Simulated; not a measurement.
**The vacancy V_N in GaN (F-43m) at charge +3**

How does the lattice of GaN (F-43m) respond to V_N at charge +3, and which states lie at the filling edge? The model is a cell of 54 host atoms with 1 N taken out.

Program: an electronic-structure code. Level of theory: plane-wave PAW DFT, r2SCAN and HSE06; relaxation and single points of a defect supercell at fixed charge in a uniform background. Results are calculated unless marked as measured.

## Step 1: The starting structure

The cell holds 53 atoms: 27 Ga and 26 N. Cell: a = 9.542 Å, b = 9.542 Å, c = 9.542 Å, α = 60.0°, β = 60.0°, γ = 60.0°. It derives from GaN (space group F-43m). Nearest the centre at fractional (0.417, 0.417, 0.417): Ga28 at 1.95 Å, Ga32 at 1.95 Å, Ga44 at 1.95 Å, Ga27 at 1.95 Å, N26 at 3.18 Å, N22 at 3.18 Å, N10 at 3.18 Å, N31 at 3.18 Å. The cell carries charge +3.

Coordinates:

```xyz
53
Lattice="0.0000 6.7473 6.7473 6.7473 0.0000 6.7473 6.7473 6.7473 0.0000" Properties=species:S:1:pos:R:3 pbc="T T T"
Ga    0.0000    0.0000    0.0000
N     1.1245    1.1245    1.1245
Ga    2.2491    2.2491    0.0000
N     3.3736    3.3736    1.1245
Ga    4.4982    4.4982    0.0000
N     5.6227    5.6227    1.1245
Ga    2.2491    0.0000    2.2491
N     3.3736    1.1245    3.3736
Ga    4.4981    2.2491    2.2491
N     5.6228    3.3736    3.3736
Ga    6.7473    4.4982    2.2491
N     7.8719    5.6227    3.3736
Ga    4.4982    0.0000    4.4982
N     5.6227    1.1245    5.6227
Ga    6.7473    2.2491    4.4982
N     7.8719    3.3736    5.6227
Ga    8.9964    4.4982    4.4982
N    10.1209    5.6227    5.6227
Ga    0.0000    2.2491    2.2491
N     1.1245    3.3736    3.3736
Ga    2.2491    4.4981    2.2491
N     3.3736    5.6228    3.3736
Ga    4.4982    6.7473    2.2491
N     5.6227    7.8719    3.3736
Ga    2.2491    2.2491    4.4981
N     3.3736    3.3736    5.6228
Ga    4.4981    4.4981    4.4981
Ga    6.7473    6.7473    4.4981
N     7.8719    7.8719    5.6228
Ga    4.4982    2.2491    6.7473
N     5.6227    3.3736    7.8719
Ga    6.7473    4.4981    6.7473
N     7.8719    5.6228    7.8719
Ga    8.9964    6.7473    6.7473
N    10.1209    7.8719    7.8719
Ga    0.0000    4.4982    4.4982
N     1.1245    5.6227    5.6227
Ga    2.2491    6.7473    4.4982
N     3.3736    7.8719    5.6227
Ga    4.4982    8.9964    4.4982
N     5.6227   10.1209    5.6227
Ga    2.2491    4.4982    6.7473
N     3.3736    5.6227    7.8719
Ga    4.4981    6.7473    6.7473
N     5.6228    7.8719    7.8719
Ga    6.7473    8.9964    6.7473
N     7.8719   10.1209    7.8719
Ga    4.4982    4.4982    8.9964
N     5.6227    5.6227   10.1209
Ga    6.7473    6.7473    8.9964
N     7.8719    7.8719   10.1209
Ga    8.9964    8.9964    8.9964
N    10.1209   10.1209   10.1209
```

Known beforehand: the electronic dielectric constant, 6.00, and the static one, 10.56, computed on the host (DFPT, PBEsol).

The cell's shortest repeat is 9.5 Å.

## Step 2: Relaxation, r2SCAN

Random displacements of about 0.05 Å break the site symmetry at the start, so that the relaxation can reach a distorted minimum if there is one. Forces are taken on a 2×2×2 shifted mesh. The cell holds 3 electrons fewer than the neutral one, with a uniform background that keeps it neutral on the whole.

The input, qp3.relax/input.yaml:

```yaml
crystal:
  lattice:
    - [0.0, 2.24909695, 2.24909695]
    - [2.24909695, 0.0, 2.24909695]
    - [2.24909695, 2.24909695, 0.0]
  atoms:
    - { symbol: Ga, position: [0.0, 0.0, 0.0] }
    - { symbol: "N", position: [0.25, 0.25, 0.25] }
  supercell: [3, 3, 3]
  defects: [{ vacancy: 27 }]
total_charge: 3
basis:
  ecutwfc: 500
  xc_grid: 2
hamiltonian:
  xc: r2scan
  pseudopotentials: { kind: paw, paw: { folder: soft_1 } }
kpoints:
  mp_grid: { grid: [2, 2, 2], shift: [0.5, 0.5, 0.5] }
scf:
  occupations: { method: fixed }
  max_iter: 100
output:
  forces: true
  charged_corrections:
    epsilon: 6.0
    static_epsilon: 10.56
    defect_position: [0.416667, 0.416667, 0.416667]
relax:
  f_tol: 0.02
  max_steps: 60
  random_displacement: { amplitude: 0.05, seed: 1001 }
checkpoint:
  write: "../qp3.relax.run"
  compress: false
  write_wavefunctions: true
  write_every: 100000
```

Started as:

```
> dft run input.yaml --threads 32 --pin off --max-ram 84787MiB --backend cuda --events-out ev --progress --plain --runs-dir out --max-vram 78GiB
```

Numbers of over 12 decimals in the logs are rounded to 6 here.

Log:

```text
[... repeated set-up lines and file paths are left out, and long positions are rounded to six places ...]
Engine: dft, aarch64-unknown-linux-gnu
Pseudopotentials: kind: paw
Pseudopotential: Ga, paw, valence charge 13, recommended cutoff 500 eV (meta_gga), soft_1/Ga.paw
Pseudopotential: N, paw, valence charge 5, recommended cutoff 500 eV (meta_gga), soft_1/N.paw
Functional definition: r2SCAN
  parameter k0 = 0.174
  parameter k1 = 0.065
  parameter a1 = 4.9479
  exchange = r2scan_x(k0 = k0, k1 = k1, a1 = a1)
  correlation = r2scan_c
[...]
Crystal: 53 atoms, lattice volume = 614.353 Å³
Basis set: ecut = 500 eV, 15593 PW (Γ), exchange–correlation on 144×144×144 points (8 copies of the dense FFT grid, shifted against one another)
Bands: 292, of which v1, the nominal top of the filled ones, is band 239 counted from 1 (238 counted from 0)
Symmetry: 1 space group operations
k-points: 4 of 8 (time reversal used)
Non-local potential: Ga, projectors of the file, l = 0: 2, l = 1: 2, l = 2: 3, l = 3: 1
Non-local potential: N, projectors of the file, l = 0: 2, l = 1: 2, l = 2: 1
PAW form: soft (Blöchl's): semilocal exchange-correlation on the pseudo side does not see the compensation charge
PAW frozen core: Ga, regenerated for the run's functional (the file was generated under x = pbe(κ = 0.804, μ = 0.219515), c = pbe(β = 0.066725))
PAW frozen core: N, regenerated for the run's functional (the file was generated under x = pbe(κ = 0.804, μ = 0.219515), c = pbe(β = 0.066725))
PAW one-centre angular grid: Ga, 590 points (default); XC on 160 Gauss nodes
PAW one-centre angular grid: N, 302 points (default); XC on 160 Gauss nodes
Initial density: superposition of atomic densities (chi_scale 0.1, normalization cell, long waves kept (reshape's long-wave potential 0.20 eV rms))
Initial wavefunctions: pseudopotential atomic-orbital guess
[...]
Functional: x = r2scan, c = r2scan; τ floored in thin density (d = 2e-4 eV/Å³)
SCF iter   1: F=—  HF=-112422.092345 eV  |Δ(HF+E_count)|=         —  Δρ=1.33e-1  dr2=8.26e1  dr2_τ=7.19e0  Hψ=3059
preconditioner: auto → Resta (q_TF=auto, 2.617 Å⁻¹)  ε∞=4.3  [insulator: Δε(μ)=0.528 eV  Ē_g=18.142 eV  n_scr=168 (ndim 8)  ℏωp=32.8 eV  f_vac=0.000  ε∞_Penn≈4.3]
SCF iter   2: F=—  HF=-112402.342924 eV  |Δ(HF+E_count)|=    1.97e1  Δρ=5.60e-2  dr2=1.14e1  dr2_τ=1.28e0  Hψ=2253
[...]
SCF iter  19: F=-112402.018370 eV  HF=-112402.018373 eV  |Δ(HF+E_count)|=   1.48e-7  Δρ=1.57e-5  dr2=4.16e-6  dr2_τ=1.81e-7  Hψ=2915
SCF 1 converged in 19 iterations: F = -112402.018370 eV  dr2 = 4.16e-6
  greatest PAW one-centre occupation: 0.994 electrons in one spin orbital (limit 2), on the Ga atom at site 27 (counted from 0), in its partial waves of l = 2
relax step   1: F+E_penalty+E_count = -112402.01836963 eV  Δ(F+E_penalty+E_count) = +0.000e0 eV  max|allowed force component| = 1.786e0 eV/Å  Δτ_max = 0.0000 Å  (19 SCF iters, dr2 threshold 1.00e-5 eV, accepted)
[... the SCF cycles and remarks between the steps are left out from here to the last step ...]
relax step   2: F+E_penalty+E_count = -112403.47584940 eV  Δ(F+E_penalty+E_count) = -1.457e0 eV  max|allowed force component| = 1.268e0 eV/Å  Δτ_max = 0.1437 Å  (7 SCF iters, dr2 threshold 1.00e-4 eV, accepted)
relax step   3: F+E_penalty+E_count = -112404.55575871 eV  Δ(F+E_penalty+E_count) = -1.080e0 eV  max|allowed force component| = 4.522e-1 eV/Å  Δτ_max = 0.1992 Å  (7 SCF iters, dr2 threshold 1.00e-4 eV, accepted)
relax step   4: F+E_penalty+E_count = -112404.63328746 eV  Δ(F+E_penalty+E_count) = -7.753e-2 eV  max|allowed force component| = 1.931e-1 eV/Å  Δτ_max = 0.0780 Å  (6 SCF iters, dr2 threshold 2.60e-5 eV, accepted)
relax step   5: F+E_penalty+E_count = -112404.65325397 eV  Δ(F+E_penalty+E_count) = -1.997e-2 eV  max|allowed force component| = 4.548e-2 eV/Å  Δτ_max = 0.0239 Å  (6 SCF iters, dr2 threshold 4.75e-6 eV, accepted)
[...]
SCF iter   1: F=—  HF=-112404.651611 eV  |Δ(HF+E_count)|=         —  Δρ=5.21e-4  dr2=6.19e-4  dr2_τ=4.03e-4  Hψ=2647
[...]
SCF iter   7: F=-112404.653937 eV  HF=-112404.653937 eV  |Δ(HF+E_count)|=   3.81e-8  Δρ=1.95e-6  dr2=2.47e-8  dr2_τ=1.21e-9  Hψ=3528
SCF 6 converged in 7 iterations: F = -112404.653937 eV  dr2 = 2.47e-8
relax step   6: F+E_penalty+E_count = -112404.65393682 eV  Δ(F+E_penalty+E_count) = -6.829e-4 eV  max|allowed force component| = 3.295e-3 eV/Å  Δτ_max = 0.0026 Å  (7 SCF iters, accepted)
[...]
NSCF: frozen V_eff on 4 k-points
the band table was solved once a step of the walk had ended and its energy, with any forces and stress, was formed, with the checks that follow a solve (5076 applications of the Hamiltonian). They found nothing against the state; [...]
[...]
iter 1 solved again at ethr=5.26e-12 eV; its pass at ethr=3.10e-3 eV (dr2=2.51e-8 eV) is discarded
SCF iter   1: F=—  HF=-112404.653937 eV  |Δ(HF+E_count)|=         —  Δρ=1.95e-6  dr2=2.47e-8  dr2_τ=1.21e-9  Hψ=4200
[...]
SCF iter   2: F=-112404.653937 eV  HF=-112404.653937 eV  |Δ(HF+E_count)|=   1.15e-9  Δρ=1.00e-6  dr2=6.18e-9  dr2_τ=2.94e-10  Hψ=2576
SCF 7 converged in 2 iterations: F = -112404.653937 eV  dr2 = 6.18e-9
[...]
NSCF: frozen V_eff on 4 k-points
the band table was solved once a step of the walk had ended and its energy, with any forces and stress, was formed, with the checks that follow a solve (3875 applications of the Hamiltonian). They found nothing against the state; [...]
SCF converged after 2 iterations
Free energy (F): -112404.653937 eV
Harris-Foulkes:  -112404.653937 eV  (|F-HF|=7.57e-10)
Internal energy: -112404.653937 eV  (E = F + TS)
E sigma→0 (E₀):  -112404.653937 eV
Fermi energy:    9.206421 eV
--- Per-component energies (eV) ---
  E_band       = -504.155601
  E_kinetic    = 6325.940986
  E_local      = -39407.746665  (includes V_loc(G=0)·N_el)
  E_nonlocal   = -1475.535560
  E_hartree    = 24837.542613
  E_xc         = -3040.911246
  E_vxc        = -3657.325071  (∫ρ·V_xc dr)
  E_paw        = -57674.941203  (= ΣΔE_a)
  E_vpaw       = -12163.970392  (= ΣTr[D̂ρ^β])
  E_aug_tail   = 0.000550  (compensation charges beyond the density's cutoff)
  E_vtau       = 199.396444  (kinetic-family band-sum trace: ∫τ·v_τ [+ j·A + Jᵃ·Aᵃ] dr)
  E_ewald      = -41950.601962
  E_core_change = -18.401449  (= ΣΔE_core)
  E_smearing   = -0.000000  (= −TS)
  E_closure    = 0.000000  (closes the sum)
  E_deformation_potential = 53.725573  (in the stress; not in F)
  Σ components = -112404.653937   (vs F -112404.653937, Δ=0.00e0)
--- Forces (eV/Å), atoms counted from 1 ---
  atom   1  Ga     0.00099610     0.00087081     0.00232896
  atom   2  N     -0.00037637     0.00002398    -0.00052648
  [... 4 atoms left out ...]
  [... 47 more lines of this table ...]
  max |Σ_I F_I| component: 2.10e-3 eV/Å
--- Charged-cell corrections in eV (Makov–Payne, q = +3.000 e, ε = 10.560) ---
  F (periodic)     = -112404.653937  (uncorrected; the corrections below are reported, never added to it)
  E_corr1          = +2.084814  (monopole, q²α_M/2εL)
  F Makov-Payne    = -112402.569123  (F + E_corr1; no measured alignment; for a localised charge, not one spread in a band: unchecked)
  no potential alignment in this run, which stands beside a crystal: run the host's input off dft write-host-input, and read the two finished runs by dft place-levels (neither reads a slab, a wire or a sheet, whose cell leaves a vacuum)
--- Band table (eV) ---
  k-point 0: bands = ["-7.5024", "-7.1075", "-6.9986", "-6.9984", "-6.8873", "-6.8872", "-6.8753", "-6.7669", "-6.7668", "-6.6657", [... rest cut ...]
  k-point 1: bands = ["-7.3454", "-7.2058", "-7.0951", "-7.0498", "-6.9219", "-6.8279", "-6.8104", "-6.7779", "-6.7408", "-6.7053", [... rest cut ...]
--- Relaxed structure (6 steps of the walk, 6 accepted, 0 SCFs on fresh bases) ---
  F+E_penalty+E_count = -112404.65393682 eV   max|allowed force component| = 3.295e-3 eV/Å
  atoms:
    - { symbol: Ga, position: [-0.000821, -0.000716, -0.000385] }
    - { symbol: N, position: [0.083042, 0.083150, 0.083474] }
    [... 4 atoms left out ...]
  [... 47 more lines of this table ...]
```

Run time: 7.6 s. Hardware: 1 × NVIDIA GB200 with 32 threads of Arm Neoverse V2, shared host; peak memory 2.3 GiB; 29 s of CPU time.

The steps of the relaxation:

```tsv
step	energy less that of the first step (eV)	largest force component (eV/Å)
1	0.0000	1.7855
2	-1.4575	1.2677
3	-2.5374	0.4522
4	-2.6149	0.1931
5	-2.6349	0.0455
6	-2.6356	0.0033
```

The atoms that moved most (Å, from the sites as typed, ahead of the random displacement, the mean shift of all atoms taken out):

```tsv
atom	dx	dy	dz	length
Ga28	0.207	0.207	-0.207	0.359
Ga44	-0.207	0.207	0.207	0.359
Ga32	0.207	-0.207	0.207	0.358
Ga27	-0.207	-0.207	-0.207	0.358
Ga42	-0.032	0.003	-0.003	0.032
Ga48	0.003	0.003	0.032	0.032
Ga30	0.003	-0.032	-0.003	0.032
Ga11	-0.003	0.003	-0.032	0.032
```

The largest force component ends at 0.0033 eV/Å, within the tolerance of 0.02 eV/Å. The energy fell by 2.64 eV, counted from the randomly displaced start.

The atoms nearest to the centre after the run:

```tsv
atom	distance (Å)
Ga44	2.305
Ga32	2.305
Ga27	2.307
Ga28	2.308
N43	3.174
N45	3.175
N31	3.175
N33	3.175
N39	3.176
N26	3.176
N29	3.177
N16	3.177
N22	3.177
N24	3.178
N10	3.178
N12	3.178
```

(Part 1 of 2 ends here.)

[Logs are printed without paths, hosts, clocks, repeated set-up lines and the standing remarks that a program may print on its own settings, such as how far it seeks lower states.]

[Hosts, paths, dates, database ids (printed as entryN), source tags and the programs' standing remarks are cut or masked in the printed files.]

[A defect's name tells the site on which it was built; relaxed atoms can leave that site.]

[For some hosts the program warned that the k-mesh of the response run may be too coarse for force constants and the static dielectric constant; such warnings are not shown here.]
